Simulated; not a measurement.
# Calculated records

## Lattice dynamics of NbH (I4/mmm)

It takes space group I4/mmm (No. 139, tetragonal). Conventional cell: a = 3.166 Å, b = 3.166 Å, c = 3.930 Å, α = 90.00°, β = 90.00°, γ = 90.00°. Nb has 6 H at 1.97 to 2.24 Å nearest. Nearest to H lie 6 Nb at 1.97 to 2.24 Å. Farther neighbours are not listed.

```yaml
method: DFT PBEsol, scalar-relativistic, plane waves, norm-conserving pseudopotentials
program: unnamed code
settings_of_one_run: cutoff 1115.67 eV, 16×16×16 k-mesh, 2×2×2 q-mesh, Methfessel-Paxton occupations, smearing width 0.15 eV
cost: 4 runs, 11 min in all on 4 threads of Arm Neoverse N1, shared host (the runs of this entry)
notes: The program’s warnings: vibrations at or below zero. With no gap, or one that is small against the smearing, the frequencies hang on the k mesh and the smearing, most of all near Kohn anomalies. The q mesh stands for a supercell only 6.0 Å across, so branches between the solved wavevectors are rough. These are harmonic frequencies at zero temperature: anharmonic shifts, linewidths and thermal expansion are left out.
space_group_after_relaxation_within_0p01_a: I4/mmm
volume_per_atom: 9.85 Å³
electronic_character: no gap on this mesh
highest_optical_mode_at_the_zone_centre_no_lo_to_term: 1607 cm⁻¹
lowest_optical_zone_centre_mode: 259 cm⁻¹
lowest_mode_on_the_q_mesh_acoustic_modes_at_gamma_apart: -127 cm⁻¹
highest_frequency_on_the_path_or_at_a_solved_wavevector: 1686 cm⁻¹
imaginary_modes_on_the_2x2x2_q_mesh: yes
```

Modes are clearly imaginary (beyond 10i cm⁻¹) at 1 of the 4 irreducible wavevectors, most at q = (0, -0.5, 0) (126.7i cm⁻¹), so this structure is not a minimum of the energy. The optical modes at Γ span 259 to 1607 cm⁻¹.

[Logs are printed without paths, hosts, clocks, repeated set-up lines and the standing remarks that a program may print on its own settings, such as how far it seeks lower states.]

[Hosts, paths, dates, database ids (printed as entryN), source tags and the programs' standing remarks are cut or masked in the printed files.]
